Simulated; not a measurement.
# Collinear magnetic orders of FeGe2

Aim: find out whether FeGe2 carries moments, and which collinear order costs least.

Program: an electronic-structure code. Level of theory: PBE; plane-wave spin-polarised DFT, collinear, default PAW files, self-consistent single point. Results are calculated unless marked as measured.

**What experiment says.**

“Frustration-induced diffusive scattering anomaly and dimension change in rm FeGe2” (2021, arxiv:2108.06882) quotes from earlier work for FeGe2, tetragonal Al2Cu type (bulk crystal): moment (ordered moment per Fe atom, in the basal plane) 1.2 μB [literature value quoted in the introduction; measurement temperature not given, exact …].

Most raw output is cut from this account.

In doubt: warnings of the run leave room for a lower electronic state (step 5), so energies may not be the lowest and differences between runs may mislead; couplings from runs with rigid moments are approximate, which bears on exchange couplings and what follows from them.

### Step 1. The structure

It takes space group I4/mcm (No. 140, tetragonal). The conventional cell has a = 5.919 Å, b = 5.919 Å, c = 4.903 Å, α = 90.00°, β = 90.00°, γ = 90.00°. Nearest to Fe lie 2 Fe at 2.45 Å and 8 Ge at 2.55 Å. Nearest to Ge lie 4 Fe at 2.55 Å and 1 Ge at 2.59 Å. Farther neighbours are not listed.

### Step 2. Run 1 (ferro ++)

The first start has every moment pointing the same way.

File input.yaml:

```yaml
crystal:
  lattice:
    - [-2.9595565636, 2.9595565636, 2.45140301]
    - [2.9595565636, -2.9595565636, 2.45140301]
    - [2.9595565636, 2.9595565636, -2.45140301]
  atoms:
    - { symbol: Fe, position: [0.75, 0.75, 0.0], spin: 2.8 }
    - { symbol: Fe, position: [0.25, 0.25, 0.0], spin: 2.8 }
    - { symbol: Ge, position: [0.15489261, 0.65489261, 0.80978522] }
    - { symbol: Ge, position: [0.34510739, 0.15489261, 0.5] }
    - { symbol: Ge, position: [0.65489261, 0.84510739, 0.5] }
    - { symbol: Ge, position: [0.84510739, 0.34510739, 0.19021478] }
magnetization:
  spin_polarized: true
kpoints:
  mp_grid: { grid: [10, 10, 10] }
hamiltonian:
  xc: pbe
scf:
  occupations: { method: fermi_dirac, width: 0.05 }
  lower_state_search: "off"
checkpoint:
  write: ground.run
  compress: false
  write_wavefunctions: false
  write_every: 100000
```

Command:

```sh
> dft run input.yaml --threads 4 --pin off --max-ram 8192MiB --backend cpu --events-out ev --progress --plain --runs-dir out
```

Wall time 29 s (4 threads of Arm Neoverse V1, shared host); peak memory 0.91 GiB.

Site moment by atom:

```tsv
atom	site moment (μB)
Fe1	1.35
Fe2	1.35
Ge3	-0.04
Ge4	-0.04
Ge5	-0.04
Ge6	-0.04
```

The run ends ferromagnetic, with moments up to 1.35 μB.

### Step 3. Start 2: antiferro q=(1/2,1/2,1/2) +−+−

Wavevectors q are in fractions of the reciprocal vectors of the first cell as typed.

Now an order with opposed moments, at the same cutoff and smearing.

This order needs a doubled cell of 12 atoms.

input.yaml, the sections that differ from step 2:

```yaml
crystal:
  lattice:
    - [-5.9191131272, 5.9191131272, 4.90280602]
    - [0.0, 0.0, 4.90280602]
    - [0.0, 5.9191131272, 0.0]
  atoms:
    - { symbol: Fe, position: [0.0, 0.75, 0.0], spin: 2.8 }
    - { symbol: Fe, position: [0.5, 0.75, 0.0], spin: -2.8 }
    - { symbol: Fe, position: [0.0, 0.25, 0.0], spin: 2.8 }
    - { symbol: Fe, position: [0.5, 0.25, 0.0], spin: -2.8 }
    - { symbol: Ge, position: [0.34510739, 0.65489261, 0.80978522] }
    - { symbol: Ge, position: [0.84510739, 0.65489261, 0.80978522] }
    - { symbol: Ge, position: [0.84510739, 0.15489261, 0.5] }
    - { symbol: Ge, position: [0.34510739, 0.15489261, 0.5] }
    - { symbol: Ge, position: [0.65489261, 0.84510739, 0.5] }
    - { symbol: Ge, position: [0.15489261, 0.84510739, 0.5] }
    - { symbol: Ge, position: [0.15489261, 0.34510739, 0.19021478] }
    - { symbol: Ge, position: [0.65489261, 0.34510739, 0.19021478] }
kpoints:
  mp_grid: { grid: [5, 10, 10] }
# magnetization, hamiltonian, scf, checkpoint: as in step 2
```

Wall time 32 s (4 threads); peak memory 1.7 GiB.

Site moment by atom:

```tsv
atom	site moment (μB)
Fe1	1.52
Fe2	-1.52
Fe3	1.52
Fe4	-1.52
Ge5	0.00
Ge6	0.00
Ge7	0.00
Ge8	0.00
Ge9	0.00
Ge10	0.00
Ge11	0.00
Ge12	0.00
```

The run ends antiferromagnetic, with moments up to 1.52 μB, 8.04 meV an atom below the first run in free energy.

### Step 4. Order 3, typed as antiferro q=(0,0,1/2) +−−+

A self-consistent run from these starting moments shows which magnetic state they lead to.

The cell is doubled to 12 atoms to hold this order.

This run holds the same structure in another cell (a 9.701 → 4.850 Å, b 4.903 → 4.850 Å, c 5.919 → 9.701 Å, α 90.0 → 104.8°, β 52.4 → 104.8°, γ 59.6 → 119.3°).

File input.yaml:

```yaml
crystal:
  lattice:
    - [-2.9595565636, 2.9595565636, 2.45140301]
    - [2.9595565636, -2.9595565636, 2.45140301]
    - [5.9191131272, 5.9191131272, -4.90280602]
  atoms:
    - { symbol: Fe, position: [0.75, 0.75, 0.0], spin: 2.8 }
    - { symbol: Fe, position: [0.75, 0.75, 0.5], spin: -2.8 }
    - { symbol: Fe, position: [0.25, 0.25, 0.0], spin: -2.8 }
    - { symbol: Fe, position: [0.25, 0.25, 0.5], spin: 2.8 }
    - { symbol: Ge, position: [0.15489261, 0.65489261, 0.40489261] }
    - { symbol: Ge, position: [0.15489261, 0.65489261, 0.90489261] }
    - { symbol: Ge, position: [0.34510739, 0.15489261, 0.25] }
    - { symbol: Ge, position: [0.34510739, 0.15489261, 0.75] }
    - { symbol: Ge, position: [0.65489261, 0.84510739, 0.25] }
    - { symbol: Ge, position: [0.65489261, 0.84510739, 0.75] }
    - { symbol: Ge, position: [0.84510739, 0.34510739, 0.09510739] }
    - { symbol: Ge, position: [0.84510739, 0.34510739, 0.59510739] }
magnetization:
  spin_polarized: true
kpoints:
  mp_grid: { grid: [10, 10, 5] }
hamiltonian:
  xc: pbe
scf:
  occupations: { method: fermi_dirac, width: 0.05 }
  lower_state_search: "off"
checkpoint:
  write: ground.run
  compress: false
  write_wavefunctions: false
  write_every: 100000
```

Run time: 59 s. Hardware: 4 threads; peak memory 2.2 GiB.

Site moment by atom:

```tsv
atom	site moment (μB)
Fe1	0.335
Fe2	-0.335
Fe3	-0.335
Fe4	0.335
Ge5	0.000
Ge6	0.000
Ge7	0.000
Ge8	0.000
Ge9	0.000
Ge10	0.000
Ge11	0.000
Ge12	0.000
```

The run ends antiferromagnetic, with moments up to 0.335 μB, 58.8 meV an atom above the first run in free energy.

### Step 5. Run 4 (antiferro +−)

The density is converged from the given moments; the state reached depends on that start.

input.yaml, the sections that differ from step 4:

```yaml
crystal:
  lattice:
    - [-2.9595565636, 2.9595565636, 2.45140301]
    - [2.9595565636, -2.9595565636, 2.45140301]
    - [2.9595565636, 2.9595565636, -2.45140301]
  atoms:
    - { symbol: Fe, position: [0.75, 0.75, 0.0], spin: 2.8 }
    - { symbol: Fe, position: [0.25, 0.25, 0.0], spin: -2.8 }
    - { symbol: Ge, position: [0.15489261, 0.65489261, 0.80978522] }
    - { symbol: Ge, position: [0.34510739, 0.15489261, 0.5] }
    - { symbol: Ge, position: [0.65489261, 0.84510739, 0.5] }
    - { symbol: Ge, position: [0.84510739, 0.34510739, 0.19021478] }
kpoints:
  mp_grid: { grid: [10, 10, 10] }
# magnetization, hamiltonian, scf, checkpoint: as in step 4
```

It took 61 s on 4 threads; peak memory 0.91 GiB; 4 min of CPU time.

The run ends antiferromagnetic, with moments up to 1.10 μB, 52.8 meV an atom above the first run in free energy.

### Step 6. Run 5 (antiferro q=(0,0,1/2) +−+−)

This order needs a doubled cell of 12 atoms.

File input.yaml:

```yaml
crystal:
  lattice:
    - [-2.9595565636, 2.9595565636, 2.45140301]
    - [2.9595565636, -2.9595565636, 2.45140301]
    - [5.9191131272, 5.9191131272, -4.90280602]
  atoms:
    - { symbol: Fe, position: [0.75, 0.75, 0.0], spin: 2.8 }
    - { symbol: Fe, position: [0.75, 0.75, 0.5], spin: -2.8 }
    - { symbol: Fe, position: [0.25, 0.25, 0.0], spin: 2.8 }
    - { symbol: Fe, position: [0.25, 0.25, 0.5], spin: -2.8 }
    - { symbol: Ge, position: [0.15489261, 0.65489261, 0.40489261] }
    - { symbol: Ge, position: [0.15489261, 0.65489261, 0.90489261] }
    - { symbol: Ge, position: [0.34510739, 0.15489261, 0.25] }
    - { symbol: Ge, position: [0.34510739, 0.15489261, 0.75] }
    - { symbol: Ge, position: [0.65489261, 0.84510739, 0.25] }
    - { symbol: Ge, position: [0.65489261, 0.84510739, 0.75] }
    - { symbol: Ge, position: [0.84510739, 0.34510739, 0.09510739] }
    - { symbol: Ge, position: [0.84510739, 0.34510739, 0.59510739] }
magnetization:
  spin_polarized: true
kpoints:
  mp_grid: { grid: [10, 10, 5] }
hamiltonian:
  xc: pbe
scf:
  occupations: { method: fermi_dirac, width: 0.05 }
  lower_state_search: "off"
checkpoint:
  write: ground.run
  compress: false
  write_wavefunctions: false
  write_every: 100000
```

Run time: 39 s. Hardware: 4 threads; peak memory 2.2 GiB; 2.6 min of CPU time.

The run ends antiferromagnetic, with moments up to 1.44 μB, 7.87 meV an atom below the first run in free energy.

### Step 7. Order 6, typed as antiferro q=(0,1/2,0) +−+−

The cell is doubled to 12 atoms to hold this order.

This run holds the same structure in another cell (b 4.850 → 9.701 Å, c 9.701 → 4.850 Å).

File input.yaml:

```yaml
crystal:
  lattice:
    - [-2.9595565636, 2.9595565636, 2.45140301]
    - [5.9191131272, -5.9191131272, 4.90280602]
    - [2.9595565636, 2.9595565636, -2.45140301]
  atoms:
    - { symbol: Fe, position: [0.75, 0.375, 0.0], spin: 2.8 }
    - { symbol: Fe, position: [0.75, 0.875, 0.0], spin: -2.8 }
    - { symbol: Fe, position: [0.25, 0.125, 0.0], spin: 2.8 }
    - { symbol: Fe, position: [0.25, 0.625, 0.0], spin: -2.8 }
    - { symbol: Ge, position: [0.15489261, 0.327446305, 0.80978522] }
    - { symbol: Ge, position: [0.15489261, 0.827446305, 0.80978522] }
    - { symbol: Ge, position: [0.34510739, 0.077446305, 0.5] }
    - { symbol: Ge, position: [0.34510739, 0.577446305, 0.5] }
    - { symbol: Ge, position: [0.65489261, 0.422553695, 0.5] }
    - { symbol: Ge, position: [0.65489261, 0.922553695, 0.5] }
    - { symbol: Ge, position: [0.84510739, 0.172553695, 0.19021478] }
    - { symbol: Ge, position: [0.84510739, 0.672553695, 0.19021478] }
magnetization:
  spin_polarized: true
kpoints:
  mp_grid: { grid: [10, 5, 10] }
hamiltonian:
  xc: pbe
scf:
  occupations: { method: fermi_dirac, width: 0.05 }
  lower_state_search: "off"
checkpoint:
  write: ground.run
  compress: false
  write_wavefunctions: false
  write_every: 100000
```

Wall time 2.2 min (4 threads); peak memory 4.7 GiB.

The run ends antiferromagnetic, with moments up to 1.28 μB, 28.6 meV an atom above the first run in free energy.

### Step 8. Ranking

Lowest of the starts tried; no proof of the ground state. Ranking, by row:

```tsv
typed order	final state	order kept	energy over the lowest (meV an atom)	energy (meV a magnetic atom)	largest moment (μB)	net moment (μB a cell)	atoms
antiferro q=(1/2,1/2,1/2) +-+-	antiferromagnetic	yes	0	0	1.52	0	12
antiferro q=(0,0,1/2) +-+-	antiferromagnetic	yes	0.177	0.531	1.437	0	12
ferro ++	ferromagnetic	yes	8.043	24.13	1.35	2.444	6
antiferro q=(0,1/2,0) +-+-	antiferromagnetic	yes	36.63	109.9	1.276	0	12
antiferro +-	antiferromagnetic	yes	60.81	182.4	1.097	0	6
antiferro q=(0,0,1/2) +--+	antiferromagnetic	yes	66.8	200.4	0.335	0	12
```

### Step 9. Check by the couplings

Couplings from a run on the lowest state (rigid moments), the nearest shells, then any above a tenth of the largest J:

```tsv
pair	distance (Å)	mean J (meV)	range within the shell (meV)
Fe–Fe	2.45	47.7	0
Fe–Fe	4.19	-6.76	0
Fe–Fe	4.85	2.68	0
Fe–Fe	4.90	1.37	0
Fe–Fe	5.92	0.220	0
Fe–Fe	6.41	0.481	0
Fe–Fe	6.45	-0.133	0
Fe–Fe	7.35	1.59	0
```

With E = −Σ J e·e over ordered pairs, summed pair by pair out to 9.67 Å, the orders cost (meV a magnetic atom):

```tsv
typed order	self-consistent	from the couplings
antiferro q=(1/2,1/2,1/2) +-+-	0.0	0.0
antiferro q=(0,0,1/2) +-+-	0.5	2.8
ferro ++	24.1	18.4
antiferro q=(0,1/2,0) +-+-	109.9	115.5
antiferro +-	182.4	164.9
antiferro q=(0,0,1/2) +--+	200.4	196.1
```

### Step 10. Outcome

| Quantity | Value |
| --- | --- |
| lowest state found | antiferromagnetic (typed antiferro q=(1/2,1/2,1/2) +−+−) |
| largest site moment in that state | 1.52 μB |
| net moment a cell in that state | 0 μB |
| next state | antiferromagnetic, 0.531 meV a magnetic atom higher |

What this shows: Of the runs that finished, the antiferromagnetic state from the start «antiferro q=(1/2,1/2,1/2) +−+−» lies lowest, with moments up to 1.52 μB, 0.53 meV a magnetic atom below the next, another antiferromagnetic state. The two lowest states lie so close that the mesh, the functional or spin–orbit coupling could swap them. A coupling run on the lowest state with moments reads a negative rotation (-13 meV a cell at q = (0.00, 0.00, -0.50) of its cell, a point of a coarse mesh), so another order, collinear or not, may lie lower; for orders in the ranking the self-consistent energies outweigh this reading. The couplings rank the orders as the self-consistent runs do; the largest miss is 17.6 meV, on an order at 182 meV.

To bear in mind: Only free energies at a smearing of 0.05 eV are compared; with states at the Fermi level the differences shift at zero width. Only 6 distinct end states were reached, which is no proof of the ground state: further patterns and wavevectors are not in the ranking. Computed site moments are spin alone, inside a sphere; measured ones hold the orbital part as well. The cell is a computed entry of a database, at its computed volume; whether it is the phase that this substance takes at low temperature was not checked, so the results belong to this structure alone. The program's own search for lower states was off in the run that this rests on.

Calculation against experiment:

| quantity | measured | PBE |
| --- | --- | --- |
| moment (Fe) (μB) | 1.2 | 1.52 (+26.7 %) |

Measured values from arxiv:2108.06882 (2021).

Verdict: The moment is off by +26.7 %. No cell relaxation is part of this session.

[Logs and program files are shortened in this print: banners, set-up blocks, solver, clock and traceback lines can be left out without a mark of their own.]

[Logs are printed without paths, hosts, clocks, repeated set-up lines and the standing remarks that a program may print on its own settings, such as how far it seeks lower states.]

[Hosts, paths, dates, database ids (printed as entryN), source tags and the programs' standing remarks are cut or masked in the printed files.]

[Where a cell is said to come from a database of computed structures, the database is the Materials Project.]
